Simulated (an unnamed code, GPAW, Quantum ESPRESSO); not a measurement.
# Angle-resolved view of bilayer P, part 7 of 9

Wanted: the bands by layer, the work function or ionisation potential, and valence spectra of bilayer P.

unnamed code, Quantum ESPRESSO 7.5 and GPAW 26.7.0; DFT, LDA, plane-wave PAW, default files, scalar-relativistic (the session's first sound run).

So far, work function, upper face (eV): step 3 (relaxing the atoms, LDA) 4.73; step 4 (layer-resolved bands, DOS and potential, LDA) 4.59; step 6 (Quantum ESPRESSO: planar potential) 4.59.

**9. The same cell in GPAW**

This step: DFT, LDA, PAW datasets of GPAW, plane waves, scalar-relativistic (GPAW 26.7.0).

GPAW, with its own PAW datasets and plane waves, is a further check on the main run's cell.

Input file run.py:

```python
import json
import numpy as np
from ase import Atoms
from ase.parallel import paropen
from gpaw import GPAW, PW, FermiDirac, Mixer, MixerDif, setup_paths

atoms = Atoms(['P', 'P', 'P', 'P', 'P', 'P', 'P', 'P'],
              cell=[[4.3793, 0.0, 0.0], [0.0, 3.3164, 0.0], [0.0, 0.0, 22.372768]],
              scaled_positions=[[0.417942, 0.5, 0.654129], [0.082058, -0.0, 0.654129], [0.919264, 0.0, 0.559947], [0.580736, 0.5, 0.559947], [0.419264, 0.0, 0.440053], [0.080736, 0.5, 0.440053], [0.917942, 0.5, 0.345871], [0.582058, -0.0, 0.345871]],
              pbc=(True, True, True))
params = dict(mode=PW(420),
              xc='LDA',
              kpts={'size': (6, 8, 1), 'gamma': True},
              occupations=FermiDirac(0.02),
              nbands=-10,
              maxiter=200,
              txt='gs.txt',
              mixer=Mixer(0.05, 8, 80))
atoms.calc = calc = GPAW(**params)
atoms.get_potential_energy()
ef = calc.get_fermi_level()
nk, ns = len(calc.get_ibz_k_points()), calc.get_number_of_spins()
out = dict(free=atoms.get_potential_energy(force_consistent=True), ef=ef, nel=calc.get_number_of_electrons(), cell=atoms.cell[:], frac=atoms.get_scaled_positions(wrap=False),
           eig=[[calc.get_eigenvalues(k, s) for k in range(nk)] for s in range(ns)], forces=atoms.get_forces(apply_constraint=False))
out['v'] = calc.get_electrostatic_potential().mean(axis=(0, 1))
out['site_potential'] = calc.get_atomic_electrostatic_potentials()
dos = calc.dos(shift_fermi_level=False)
e = ef + np.arange(-30, 12, 0.05)
out['e'], out['dos'] = e - ef, dos.raw_dos(e, width=0.12)
kpts = [[0.5, 0.0, 0.0], [0.45, 0.0, 0.0], [0.4, 0.0, 0.0], [0.35, 0.0, 0.0], ..., [0.5, 0.035714, 0.0]]  # list cut here
bands = calc.fixed_density(kpts=kpts, symmetry='off', txt='bands.txt', convergence={'bands': -2})
out['band_e'] = [[bands.get_eigenvalues(k, s) for k in range(len(kpts))] for s in range(ns)]
bands.write('bands.gpw', mode='all')
with paropen('out.json', 'w') as f:
    json.dump(out, f, default=lambda a: a.tolist())
```

Run with:

```bash
> OMP_NUM_THREADS=1 mpirun -n 4 gpaw python run.py > run.log
```

Numbers of over 12 decimals in the logs are rounded to 6 here.

Log:

```text
__  _  _
 | _ |_)|_||  |
 |__||  | ||/\| - 26.7.0

units:  Angstrom and eV
cores:  4
OpenMP: True

Versions:

Paths:

Git-hashes:

OMP_NUM_THREADS: 1

Environment variables:
  GPAW_CPUPY:          False
  GPAW_DEBUG:          False
  GPAW_MPI_BACKEND:    cgpaw
  GPAW_MPI_OPTIONS:    None
  GPAW_NO_C_EXTENSION: False
  GPAW_NO_GPU_MPI:     False
  GPAW_TRACE:          False
  GPAW_USE_GPUS:       False

Input parameters:
  mode=PW(ecut=420.0),
  kpts=MonkhorstPack(size=(6, 8, 1), gamma=True),
  maxiter=200,
  mixer=Pulay(name='pulay', nmaxold=8, beta=0.05, weight=80, sigma=0.015, g_ss=None),
  nbands=-10,
  occupations=Occupations(name='fermi-dirac', width=0.02, fixmagmom=False),
  xc=XC(name='LDA')

Diagonalizing LCAO Hamiltonian
Converting LCAO to pw mode
   .----------.
  /|          |
 * |          |
 | |          |
 | |          |
 | |          |
 | |          |
 | |          |
 | |          |
 | |          |
 | |   P      |
 |P|          |
 | |          |
 | |    P     |
 | |       P  |
 | |          |
 | P          |
 | |  P       |
 | |          |
 | |        P |
 | |   P      |
 | |          |
 | |          |
 | |          |
 | |          |
 | |          |
 | |          |
 | .----------.
 |/          /
 *----------*

Atoms  # Å, Bohr magnetons
|   | symbol |        x |        y |         z |    initial magnetic moments |
|---|--------|----------|----------|-----------|-----------------------------|
| 0 |      P | 1.830293 | 1.658200 | 14.634676 | ( 0.0000,  0.0000,  0.0000) |
| 1 |      P | 0.359357 | 0.000000 | 14.634676 | ( 0.0000,  0.0000,  0.0000) |
| 2 |      P | 4.025733 | 0.000000 | 12.527564 | ( 0.0000,  0.0000,  0.0000) |
| 3 |      P | 2.543217 | 1.658200 | 12.527564 | ( 0.0000,  0.0000,  0.0000) |
| 4 |      P | 1.836083 | 0.000000 |  9.845204 | ( 0.0000,  0.0000,  0.0000) |
| 5 |      P | 0.353567 | 1.658200 |  9.845204 | ( 0.0000,  0.0000,  0.0000) |
| 6 |      P | 4.019943 | 1.658200 |  7.738092 | ( 0.0000,  0.0000,  0.0000) |
| 7 |      P | 2.549007 | 0.000000 |  7.738092 | ( 0.0000,  0.0000,  0.0000) |

Unit cell  # Å
| periodic |        x |        y |         z |   lengths |    angles |
|----------|----------|----------|-----------|-----------|-----------|
|      yes | 4.379300 | 0.000000 |  0.000000 |  4.379300 | 90.000000 |
|      yes | 0.000000 | 3.316400 |  0.000000 |  3.316400 | 90.000000 |
|      yes | 0.000000 | 0.000000 | 22.372768 | 22.372768 | 90.000000 |

Number of symmetries: 2
Symmetry operations  # r_c * U_cc + t_c -> r_c
|   | kind |            matrix            |
|---|------|------------------------------|
| 0 |  E   |  1, 0, 0,  0, 1, 0,  0, 0, 1 |
| 1 |  σ   |  1, 0, 0,  0,-1, 0,  0, 0, 1 |

BZ-sampling:
  Number of BZ points: 48
  Number of IBZ points: 20

  Monkhorst-Pack size: [6, 8, 1]
  Monkhorst-Pack shift: [0.083333, 0.0625, 0.0]

K-points  # in reciprocal-cell coordinates
|     |                                coordinates |     weight |
|-----|--------------------------------------------|------------|
|   0 | (  0.00000000,   0.00000000,   0.00000000) | 0.02083333 |
|   1 | (  0.00000000,   0.12500000,   0.00000000) | 0.04166667 |
|   2 | (  0.00000000,   0.25000000,   0.00000000) | 0.04166667 |
|   3 | (  0.00000000,   0.37500000,   0.00000000) | 0.04166667 |
|   4 | (  0.00000000,   0.50000000,   0.00000000) | 0.02083333 |
|   5 | (  0.16666667,   0.00000000,   0.00000000) | 0.04166667 |
|   6 | (  0.16666667,   0.12500000,   0.00000000) | 0.08333333 |
|   7 | (  0.16666667,   0.25000000,   0.00000000) | 0.08333333 |
|   8 | (  0.16666667,   0.37500000,   0.00000000) | 0.08333333 |
|   9 | (  0.16666667,   0.50000000,   0.00000000) | 0.04166667 |
| ... |                                            |            |
|  19 | (  0.50000000,   0.50000000,   0.00000000) | 0.02083333 |

Plane wave coefficients: 6403
Cutoff: 420.0 eV

Spin-components: 1 (collinear spins)
Bands:           30
Projectors:      40
Spin-degeneracy: 2
Datatype:        complex128

  Storage: CPU
  Wave functions: 61_468_800 bytes (15_367_200 per core)
  Projectors: 45_077_120 bytes (11_269_280 per core)

Parallelization:
  kpt:    4
  domain: 1
  band:   1

Density:
  Valence electrons: 40.0
  Components: 1
  Grid points: [ 21  16 108]
  Charge: 0.0  # |e|

Potential:
  Grid points: [ 21  16 108]

species:
  P:
    name:    Phosphorus
    Z:       15.0
    valence: 5
    core:    10
    charge:  0.0  # [|e|]
    file:    P.LDA.gz
    compensation charges:
      type: gauss
      rc: 0.30  # [Å]
      lmax: 2
    cutoffs:
      filter: 1.69  # [Å]
      core: 1.81  # [Å]
    projectors
    | kind |    occ | energy [eV] | rcut [Å] |
    |------|--------|-------------|----------|
    |   3s |  2.000 |     -14.015 |    0.953 |
    |   3p |  3.000 |      -5.596 |    0.953 |
    |    s |        |      13.197 |    0.953 |
    |    p |        |      21.615 |    0.953 |
    |    d |        |       0.000 |    0.953 |

    Using partial waves for P as LCAO basis

Reference energy: -74180.846459  # eV

eigensolver:
  PPCG
  Converge bands: occupied
  niter=2

density mixing:
  Pulay-Mixer
  Linear mixing parameters: 0.05
  Old densities: 8
  Fourier metric: weight=80, sigma=0.015

occupation numbers:
  Fermi-Dirac:
    width: 0.0200  # eV

poisson solver:
  ecut: 3360.0  # eV

xc functional:
  name: None

convergence criteria:
- Maximum [total energy] change in last 3 cyles: 0.0005 eV / valence electron
- Maximum integral of absolute [dens]ity change: 0.0001 electrons / valence electron
- Maximum integral of absolute [eigenst]ate change: 4e-08 eV^2 / valence electron
maximum number of iterations: 200

SCF iterations
|iter     |      energy | eigst |  dens |
|---------|-------------|-------|-------|
|iter:   1|  -47.815494 | +0.21 |       |
|iter:   2|  -47.875093 | -1.44 | -1.01 |
|iter:   3|  -47.554049 | -2.27 | -1.04 |
|iter:   4|  -47.538133 | -2.79 | -1.47 |
|iter:   5|  -47.528906 | -3.35 | -1.83 |
|iter:   6|  -47.528362c| -4.17 | -2.09 |
|iter:   7|  -47.527638c| -4.35 | -2.42 |
|iter:   8|  -47.527528c| -5.23 | -2.70 |
|iter:   9|  -47.527344c| -4.72 | -2.79 |
|iter:  10|  -47.527339c| -5.63 | -3.32 |
|iter:  11|  -47.527310c| -5.83 | -3.42 |
|iter:  12|  -47.527310c| -7.20 | -3.85 |
|iter:  13|  -47.527310c| -7.26 | -3.96 |
|iter:  14|  -47.527310c| -7.88c| -4.47c|

Converged in 14 steps
Energy contributions relative to reference atoms: (reference = -74180.846459)

Energy contributions:
  Kinetic:          52.151128
  Coulomb:         -48.350661
  Zero:             -0.170487
  External:          0.000000
  Xc:              -51.156326
  Entropy:          -0.001927
  Spinorbit:         0.000000
  ----------------------------
  Free energy:     -47.528274
  Extrapolated:    -47.527310

dipole moment: (0.000013, -35.987040, 0.000065)  # |e|*Ang

Fermi level: 0.624
Eigenvalues  # (at kpt = [0.000, 0.000, 0.000])
| band index |      eig [eV] | occ [0-2] |
|------------|---------------|-----------|
|          0 |       -15.421 |     2.000 |
|        ... |               |           |
|         11 |        -4.077 |     2.000 |
|         12 |        -3.797 |     2.000 |
|         13 |        -3.573 |     2.000 |
|         14 |        -2.159 |     2.000 |
|         15 |        -2.057 |     2.000 |
|         16 |        -1.718 |     2.000 |
|         17 |        -1.603 |     2.000 |
|         18 |        -0.669 |     2.000 |
|         19 |         0.695 |     0.053 |
|         20 |         0.949 |     0.000 |
|         21 |         1.016 |     0.000 |
|         22 |         1.497 |     0.000 |
|         23 |         1.502 |     0.000 |
|         24 |         2.408 |     0.000 |
|         25 |         2.676 |     0.000 |
|         26 |         3.202 |     0.000 |
|        ... |               |           |
|         29 |         4.706 |     0.000 |

No gap
No difference between direct/indirect transitions

Forces  # eV/Ang
|        x |       y |        z |
|----------|---------|----------|
|  0.03686 | 0.00000 |  0.16423 |  # P    0
| -0.03687 | 0.00000 |  0.16423 |  # P    1
|  0.01732 | 0.00000 |  0.01446 |  # P    2
| -0.01730 | 0.00000 |  0.01446 |  # P    3
|  0.01730 | 0.00000 | -0.01446 |  # P    4
| -0.01732 | 0.00000 | -0.01446 |  # P    5
|  0.03687 | 0.00000 | -0.16423 |  # P    6
| -0.03686 | 0.00000 | -0.16423 |  # P    7

```

Numbers from this step:

```yaml
free_energy: -47.53 eV
fermi_energy: 0.6235 eV
work_function_upper_face: 4.591 eV
work_function_lower_face: 4.591 eV
dos_at_the_fermi_level: 0.983 states/eV/cell
```

A(k,E), total over k along the path and E. Zero: Fermi level.

Ten even steps from '0' (0.0 eV⁻¹) to '9' (7.1 eV⁻¹), each cell a mean:
```
976732121223645612500000000049
135345553210279626100000000001
000124542332256782000000000000
000002332022310000000000000000
000011001201000000000000000000
134210000120000000000000000000
421511222232000000000000013675
412132000013200002331244444445
241144322222430144358820023001
123546532222355665431142241111
566311353112456510000003444455
963100003221138710000000420029
157410000212453472000003200052
123664310123310035300022344541
300334553222100003430033201655
120033346320011000334422001500
002234456512237852156630005100
000000113675663267555541033000
000001222344200002456524551000
000002101240000000000142420000
000132221011000000000013200000
001210000002000000000000000000
```
Columns: k along the path (Å⁻¹) from 0 to 3.33; rows upwards: E (eV) from -7.7 to 1.40.

Peaks of A(k,E) at the labelled points: for each region the eleven nearest the zero at most, each over 6 % of that point's highest, and the highest may be left out; weight and spread sum the levels within three half widths or 0.3 eV, so near peaks share levels. Peaks of the spectral function, the first 40 of 73 rows:

```
point  weight on  E (eV)  A (1/eV)  weight near the peak  rms spread of levels (eV)
    X      total   -4.62     6.463                     2                          0
    X      total   -3.34     11.38                     4                      0.041
    X      total   -2.96     7.256                     2                          0
    X      total   -1.74     6.839                     2                          0
    X      total   -1.36     6.849                     2                          0
    X      total    1.22     8.534                     4                      0.076
    X      total    1.32     8.529                     4                      0.076
    X        top   -4.62     2.065                 0.639                          0
    X        top   -3.32     3.783                 1.292                      0.039
    X        top   -2.96     2.506                 0.692                          0
    X        top   -1.74     2.593                 0.768                          0
    X        top   -1.36     2.204                 0.636                          0
    X        top    1.34     2.977                 1.201                      0.072
    X     middle   -4.62     2.443                 0.756                          0
    X     middle   -3.38     4.603                 1.534                      0.034
    X     middle   -2.96     2.366                 0.647                          0
    X     middle   -1.74     1.836                 0.517                          0
    X     middle   -1.36     2.651                  0.79                          0
    X     middle     1.2     4.457                 1.682                      0.066
    Γ      total    -4.2     4.006                     2                      0.112
    Γ      total   -2.72     5.477                     2                      0.051
    Γ      total    -2.3     5.219                     2                      0.057
    Γ      total    -1.3     3.342                     1                          0
    Γ      total    0.08     4.084                     2                      0.127
    Γ      total    0.36     6.362                     3                      0.138
    Γ      total    0.88     6.733                     2                      0.003
    Γ        top    -4.2     1.406                 0.661                      0.112
    Γ        top   -2.72     1.784                 0.659                      0.051
    Γ        top   -2.32     1.462                 0.547                      0.057
    Γ        top    -1.3     1.165                 0.351                          0
    Γ        top    0.08     1.197                 0.626                      0.126
    Γ        top    0.36     1.963                 0.902                      0.135
    Γ        top    0.88     2.361                 0.707                      0.003
    Γ     middle    -4.2     1.313                 0.743                       0.11
    Γ     middle   -2.72     2.007                 0.717                      0.051
    Γ     middle    -2.3     2.423                  0.95                      0.057
    Γ     middle    -1.3     1.074                 0.316                          0
    Γ     middle    0.08     1.727                  0.78                      0.126
    Γ     middle    0.36     2.628                 1.264                      0.141
    Γ     middle    0.88     2.186                 0.639                      0.003
```

The planar mean, electrostatic potential oscillates, so the rows of the table below give means over windows of 1 Å about each position, cut where the curve ends. Its maxima inside the range that stand out by 2 % of the span (Å: eV): 8.8: -0.964, 11.2: 2.27, 13.6: -0.964. Its minima: 7.8: -20.8, 9.8: -20.9, 12.5: -20.9, 14.6: -20.8.

From the Fermi level. The planar mean, electrostatic potential by z; means over each step:

```
z (Å)  planar mean, electrostatic potential (eV)
    0                                       4.59
    1                                       4.59
    2                                       4.59
    3                                       4.59
    4                                       4.59
    5                                       4.57
    6                                       4.09
    7                                      -3.74
    8                                      -13.8
    9                                      -4.15
   10                                      -14.8
   11                                      0.821
   12                                      -8.40
   13                                      -10.3
   14                                      -7.18
   15                                      -11.6
   16                                       3.07
   17                                       4.51
   18                                       4.59
   19                                       4.59
   20                                       4.59
   21                                       4.59
   22                                       4.59
```

The DOS has structure finer than the step of the table below, so its rows give means over 0.5 eV, whole bins alone (the curve runs from -17.3 to 2.1 eV). Peaks (eV: height): -5.80: 5.70, -5.50: 5.16, -4.20: 7.82, -3.60: 5.27, -2.50: 5.08, -1.80: 5.80, 0.90: 5.46.

Table of DOS by E, zero at the Fermi level; means over each step:

```
E (eV)  DOS (states/eV/cell)
 -17.0                     0
 -16.5               0.00215
 -16.0                 0.552
 -15.5                  1.46
 -15.0                  1.61
 -14.5                  1.85
 -14.0                  2.10
 -13.5                  2.00
 -13.0                  3.26
 -12.5                  2.03
 -12.0                 0.989
 -11.5                 0.606
 -11.0                 0.660
 -10.5                  2.83
 -10.0                  3.46
  -9.5                  2.09
  -9.0                  1.71
  -8.5                  1.40
  -8.0                 0.812
  -7.5                  1.04
  -7.0                  2.15
  -6.5                  3.03
  -6.0                  4.42
  -5.5                  4.56
  -5.0                  3.28
  -4.5                  3.48
  -4.0                  5.34
  -3.5                  4.39
  -3.0                  3.51
  -2.5                  4.48
  -2.0                  4.28
  -1.5                  4.39
  -1.0                  1.58
  -0.5                 0.432
   0.0                 0.626
   0.5                  2.64
   1.0                  4.49
   1.5                  4.37
```

Levels are drawn here with a half width of 0.1 eV, so heights of A(k,E) don't compare between steps with other widths.

(Continued in part 8 of 9.)

[Logs are printed without paths, hosts, clocks, repeated set-up lines and the standing remarks that a program may print on its own settings, such as how far it seeks lower states.]

[Hosts, paths, dates, database ids (printed as entryN), source tags and the programs' standing remarks are cut or masked in the printed files.]

[Maps of the electrostatic potential energy from the unnamed code leave out the sawtooth potential of an applied field or a dipole correction, so their vacuum need not be flat; work functions include it.]
